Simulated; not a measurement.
# ZnO (P6_3mc): F_O, q = −1, part 2 of 2

Wanted: the geometry of F_O at charge −1 in ZnO (P6_3mc), and the states that it brings. We take a cell of 72 host atoms with 1 O taken out and 1 F put in.

Plane-wave PAW DFT, r2SCAN; relaxation and single points of a defect supercell at fixed charge in a uniform background.

So far: Starting point; Geometry, r2SCAN.

### Step 3. Single point on the relaxed structure

Level of this step: plane-wave PAW DFT, r2SCAN; single point of a charged defect supercell on the structure relaxed with r2SCAN; PAW set soft_1.

The relaxed structure is kept and the sampling changed to a 2×2×2 shifted mesh. This run also reports how far each state near the gap is spread, and the spin density at the nuclei.

The sampling is now a 2×2×2 shifted mesh.

The input, qm1_M2.point/input.yaml:

```yaml
crystal:
  checkpoint: "../qm1_M2.relax.run"
  host: checkpoint
total_charge: -1
basis:
  ecutwfc: 500
  xc_grid: 2
hamiltonian:
  xc: r2scan
  pseudopotentials: { kind: paw, paw: { folder: soft_1 } }
kpoints:
  mp_grid: { grid: [2, 2, 2], shift: [0.5, 0.5, 0.5] }
magnetization:
  spin_polarized: true
  initial_magnetization: 2
  spin_locking: { lock_magnetization: hard }
scf:
  occupations: { method: fermi_dirac, width: 0.01 }
  max_iter: 60
output:
  forces: true
  eigenvalues: true
  charged_corrections:
    epsilon: [5.3, 5.3, 5.34]
    static_epsilon: [10.07, 10.07, 10.93]
    defect_position: [0.555556, 0.444444, 0.439946]
  eigenstates: { localisation: true }
  populations: true
  efg: {}
checkpoint:
  read: "../qm1_M2.relax.run"
  write: "../qm1_M2.point.run"
  compress: false
  write_wavefunctions: false
  write_every: 100000
```

Launch:

```
> dft run input.yaml --threads 4 --pin off --max-ram 15073MiB --backend cpu --events-out ev --progress --plain --runs-dir out
```

Numbers of over 12 decimals in the logs are rounded to 6 here.

Output:

```text
[...]
crystal.checkpoint: the structure is that of <dir>, a `relax` run, at its step 6: its result, under r2scan at a charge of -1 e; 72 atoms read, 0 with a starting moment; crystal.structure_sha256 for this input is
[...]
Crystal: 72 atoms, lattice volume = 850.248 Å³
Basis set: ecut = 500 eV, 21561 PW (Γ), exchange–correlation on 144×144×160 points (8 copies of the dense FFT grid, shifted against one another)
Bands: 398, of which v1, the nominal top of the filled ones, is band 325 counted from 1 (324 counted from 0)
Symmetry: 1 space group operations
[...]
k-points: 4 of 8 (time reversal used)
[...]
Stability of the state it starts from, as read at its close in the collinear treatment: not read, because the mixer in use, unlike msr1, does not test its closes by its own steps (another_mixer); its run was given moments
Starting moments: Σ|m| = 2 μB on 72 of 72 sites; this step starts from the density that it was given
[...]
SCF iter  12: F=-140447.968108 eV  HF=-140447.968108 eV  |F-HF|=5.97e-9  |Δ(HF+E_count)|=   9.90e-9  Δρ=7.43e-7 (↑7.43e-7 ↓7.14e-7)  dr2=1.30e-8  dr2_τ=7.04e-11  dr2_m=1.23e-10  M=2.000 μB ∫|m|=2.058 μB  ethr=5.75e-12  ⟨swp⟩=3.4  Hψ=8213  notcnv=0
SCF 1 converged in 12 iterations: F = -140447.968108 eV  dr2 = 1.30e-8
[...]
this state was not tested for a lower state beside it, because the mixer in use, unlike msr1, does not test its closes by its own steps (another_mixer; see scf.mixing.algorithm and scf.lower_state_search)
SCF converged after 12 iterations
Magnetization: 2.0000 μB (326.0000 up, 324.0000 down)
Absolute magnetization: 2.0898 μB (∫|ρ↑−ρ↓|, with the PAW one-centre terms)
[...]
Per-site moments (μB) at R_I (Å): [(0.00401809, 0.810462), (0.00307099, 0.810771), (0.025644, 0.796885), [... 69 left out ...]
Free energy (F): -140447.968108 eV
[...]
Internal energy: -140447.968089 eV  (E = F + TS)
E sigma→0 (E₀):  -140447.968098 eV
Entropy (-TS):   -0.000019 eV (-0.000 meV/atom)
Fermi energy:    9.531286 (↑ 10.265035, ↓ 7.874453) eV
[...]
--- Forces (eV/Å), atoms counted from 1 ---
  atom   1  Zn    -0.03179921     0.01903934    -0.04040943
  atom   2  Zn    -0.03271553     0.02728459    -0.00249677
  [... 27 atoms left out ...]
  atom  30  Zn     0.03507713    -0.03317633     0.01961653
  [... 1 atom left out ...]
  atom  32  O     -0.01454697    -0.00417549    -0.06873945
  atom  33  Zn    -0.02736114     0.02730115    -0.06685578
  [... 1 atom left out ...]
  atom  35  F      0.02630611    -0.01239475     0.02248022
  atom  36  O      0.05991269    -0.04132334     0.03277331
  [... 1 atom left out ...]
  atom  38  Zn    -0.05114059     0.02972236     0.00948251
  [... 1 atom left out ...]
  atom  40  O      0.06277335    -0.03210261    -0.03431607
  [... 19 atoms left out ...]
  atom  60  O     -0.01244575     0.01221396     0.04250822
  [... 1 atom left out ...]
  atom  62  Zn     0.05146353    -0.01379240     0.00724796
  [... 1 atom left out ...]
  atom  64  O      0.00397970     0.02499585    -0.06449361
  [... 8 atoms left out ...]
  max |Σ_I F_I| component: 1.17e-2 eV/Å
--- PAW observables at the nuclei: V_zz in 10²¹ V/m², potentials from the cell's mean, atoms counted from 1 ---
  [... 58 lines on atoms farther from the defect left out ...]
  atom  30  Zn V_zz =   +10.503831   η = 0.0696   by run symmetry: allowed
            electrostatic potential = -3945.304855 V   contact ρ = 169869.850141 e/Å³   contact ρ_s (e/Å³): all electrons +2.772773, valence +2.784821
  [... 2 lines on atoms farther from the defect left out ...]
  atom  32  O  V_zz =    +0.589479   η = 0.6854   by run symmetry: allowed
[...]
atom  33  Zn V_zz =   +11.150232   η = 0.0222   by run symmetry: allowed
[...]
atom  35  F  V_zz =    +0.499892   η = 0.4591   by run symmetry: allowed
[...]
atom  36  O  V_zz =    +0.708492   η = 0.2868   by run symmetry: allowed
[...]
atom  38  Zn V_zz =   +10.353180   η = 0.0521   by run symmetry: allowed
[...]
atom  40  O  V_zz =    +0.685884   η = 0.2998   by run symmetry: allowed
[...]
atom  60  O  V_zz =    +0.798685   η = 0.4195   by run symmetry: allowed
[...]
atom  62  Zn V_zz =   +10.485336   η = 0.0610   by run symmetry: allowed
[...]
atom  64  O  V_zz =    +0.590420   η = 0.7277   by run symmetry: allowed
[...]
F Makov-Payne    = n/a  (the rows are of the electrons' constant alone; dft place-levels tells what screens the charge)
[...]
--- Band table (eV; the first three rows and the last of 8) ---
[...]
[... further k-points left out ...]
--- Löwdin populations: 72 sites ---
  site symbol       q [e]    m [muB]
     0     Zn     10.5553     0.0385
     1     Zn     10.5440     0.0259
  [... 27 atoms left out ...]
    29     Zn     10.5947     0.0716
  [... 1 atom left out ...]
    31      O      7.3236     0.0267
    32     Zn     10.5810     0.0587
  [... 1 atom left out ...]
    34      F      7.7520     0.0090
    35      O      7.3253     0.0229
  [... 1 atom left out ...]
    37     Zn     10.5678     0.0469
  [... 1 atom left out ...]
    39      O      7.3239     0.0234
  [... 19 atoms left out ...]
    59      O      7.3251     0.0249
  [... 1 atom left out ...]
    61     Zn     10.5951     0.0721
  [... 1 atom left out ...]
    63      O      7.3235     0.0267
  [... 8 atoms left out ...]
  spilling = 0.009216 (of n_electrons = 650.000000)
```

Run time: 8.3 min. Hardware: 4 threads of Arm Neoverse V2, shared host; peak memory 8.3 GiB; 31 min of CPU time.

Under r2SCAN at a 2×2×2 shifted mesh the largest force component on this structure is 0.10 eV/Å.

From eigenstates.tsv, first k-point; energies on the run's zero. The participation number counts the atoms that a state is spread over, of 72; bands count from 0.

| spin | band | energy (eV) | occupation | participation | largest share on | share |
| --- | --- | --- | --- | --- | --- | --- |
| down | 318 | 6.457 | 1.00 | 50.2 | O72 | 0.04 |
| down | 319 | 6.517 | 1.00 | 56.2 | O47 | 0.03 |
| down | 320 | 6.527 | 1.00 | 50.4 | O39 | 0.04 |
| down | 321 | 6.529 | 1.00 | 52.3 | O47 | 0.04 |
| down | 322 | 6.666 | 1.00 | 56.7 | O55 | 0.03 |
| down | 323 | 6.743 | 1.00 | 54.3 | O23 | 0.03 |
| down | 324 | 9.473 | 0.00 | 70.0 | F35 | 0.02 |
| down | 325 | 10.285 | 0.00 | 55.2 | Zn62 | 0.04 |
| down | 326 | 10.416 | 0.00 | 59.0 | Zn38 | 0.03 |
| down | 327 | 10.632 | 0.00 | 68.2 | F35 | 0.02 |
| down | 328 | 11.208 | 0.00 | 55.5 | O7 | 0.03 |
| up | 320 | 6.491 | 1.00 | 53.8 | O44 | 0.04 |
| up | 321 | 6.495 | 1.00 | 53.4 | O31 | 0.04 |
| up | 322 | 6.628 | 1.00 | 56.8 | O55 | 0.03 |
| up | 323 | 6.708 | 1.00 | 54.1 | O23 | 0.03 |
| up | 324 | 9.386 | 1.00 | 69.4 | F35 | 0.02 |
| up | 325 | 10.179 | 1.00 | 54.3 | Zn62 | 0.04 |
| up | 326 | 10.351 | 0.00 | 59.0 | Zn38 | 0.03 |
| up | 327 | 10.546 | 0.00 | 67.5 | Zn33 | 0.02 |
| up | 328 | 11.111 | 0.00 | 55.2 | O7 | 0.03 |
| up | 329 | 11.296 | 0.00 | 57.8 | O55 | 0.03 |
| up | 330 | 11.992 | 0.00 | 49.7 | F35 | 0.06 |

Under r2SCAN at the first k-point of a 2×2×2 shifted mesh, the highest filled state is spin up, spread over 54 of 72 atoms, and the lowest empty one, 0.71 eV below it, is spin down, spread over 70 of 72 atoms.

Löwdin populations of the atoms near the centre, and their excess over far atoms of the same element, which can also hold differences between inequivalent host sites (the log counts sites from 0):

| atom | distance from the centre (Å) | electrons | excess |
| --- | --- | --- | --- |
| F35 | 0.02 | 7.752 | - |
| Zn62 | 2.13 | 10.595 | 0.048 |
| Zn38 | 2.14 | 10.568 | 0.021 |
| Zn30 | 2.15 | 10.595 | 0.048 |
| Zn33 | 2.17 | 10.581 | 0.034 |
| O36 | 3.21 | 7.325 | -0.001 |
| O64 | 3.21 | 7.323 | -0.003 |
| O60 | 3.22 | 7.325 | -0.001 |

The atoms' spheres hold 0.90 of the 2 μB, none over 0.03 μB.

Isotropic hyperfine couplings from the contact spin densities (Fermi contact term with core polarisation, no dipolar part), the largest:

| atom | isotope | distance from the centre (Å) | contact spin density (e/Å³) | A (MHz) |
| --- | --- | --- | --- | --- |
| F35 | 19F | 0.02 | 1.37 | 428.3 |
| Zn62 | 67Zn | 2.13 | 2.80 | 58.0 |
| Zn30 | 67Zn | 2.15 | 2.77 | 57.6 |
| O67 | 17O | 3.23 | 1.18 | -53.1 |
| O3 | 17O | 3.24 | 1.18 | -53.0 |
| O64 | 17O | 3.21 | 1.16 | -52.0 |
| O32 | 17O | 3.22 | 1.15 | -51.4 |
| O28 | 17O | 3.22 | 1.04 | -46.8 |
| Zn33 | 67Zn | 2.17 | 2.23 | 46.4 |
| O60 | 17O | 3.22 | 1.03 | -46.3 |

From the caveats of place-levels on the r2SCAN run of this state at a 2×2×2 shifted mesh, each cut to its opening words:

- charge −1 (2 μB): it parts from the run at its places by a charge that spreads by about 3.3 Å along one vector (1.5 Å or more is wide), by its potential at epsilon [5.3, 5.3, [...]
- charge −1 (2 μB): its alignment with the host at atomic sites is doubtful: the mean over the far sites moves by -0.0779 eV from their farther parts to their nearer, more than [...]
- charge −1 (2 μB): its displacements don't fall off away from the defect: farther atoms stand 0.013 Å off the host's places
- charge −1 (2 μB): its moments are held at its close (magnetization.spin_locking), by a field of 0.648 eV a Bohr magneton, and its energy and levels are of the state that this [...]
- charge −1 (2 μB): flagged: stability check not made

### Step 4. Results

```yaml
charge: −1
total_moment: 2.00 μB, locked in the input
energy_over_the_lowest_state_of_this_charge_uncorrected: 1.05 eV
energy_gained_in_the_first_finished_relaxation_of_this_state_as_set_up: 1.57 eV, from the randomly displaced start
largest_displacement_from_the_ideal_sites: 0.19 Å
neighbours_of_f35: Zn 2.13, Zn 2.15, Zn 2.15, Zn 2.16, O 3.19, O 3.22, O 3.22, O 3.22, O 3.22, O 3.23, O 3.23, O 3.23, O 3.23, O 3.23 Å
move_of_f35_off_its_site: 0.02 Å
highest_filled_state_at_the_first_k_point: spin up, spread over 54 of 72 atoms
lowest_empty_state_at_the_first_k_point: 0.71 eV below it, spin down, spread over 70 of 72 atoms
```

At charge −1 the cell relaxes by 1.57 eV from its start (a figure that depends in part on that start) in its first finished relaxation; after the last one (r2SCAN) atoms stand up to 0.19 Å from the ideal sites; at the first k-point the highest filled state is spread over 54 of 72 atoms and the lowest empty one lies 0.71 eV below it. place-levels (r2SCAN) holds charge −1 at 0 μB (lowest) and 2 μB (1.05 eV over the lowest), and puts (0/−1) at 1.26 eV (with band filling) above the valence top, with a gap of 1.23 eV. Another run of this charge, with another spin or start, lies 1.05 eV lower under r2SCAN at a 2×2×2 shifted mesh, so this is not the ground state. The energy fell by 1.567 eV from the randomly displaced start; against the sites as typed, Zn33 ends farthest off, by 0.19 Å, once the mean shift is taken out. Under r2SCAN the spin or a carrier reads as spread out; as far as it is, those hyperfine couplings shrink as the cell grows and aren't those of a centre alone. What this leaves open: r2SCAN makes the gap too small and tends to spread out bound carriers.

[Logs are printed without paths, hosts, clocks, repeated set-up lines and the standing remarks that a program may print on its own settings, such as how far it seeks lower states.]

[Hosts, paths, dates, database ids (printed as entryN), source tags and the programs' standing remarks are cut or masked in the printed files.]

[A defect's name tells the site on which it was built; relaxed atoms can leave that site.]

[For some hosts the program warned that the k-mesh of the response run may be too coarse for force constants and the static dielectric constant; such warnings are not shown here.]
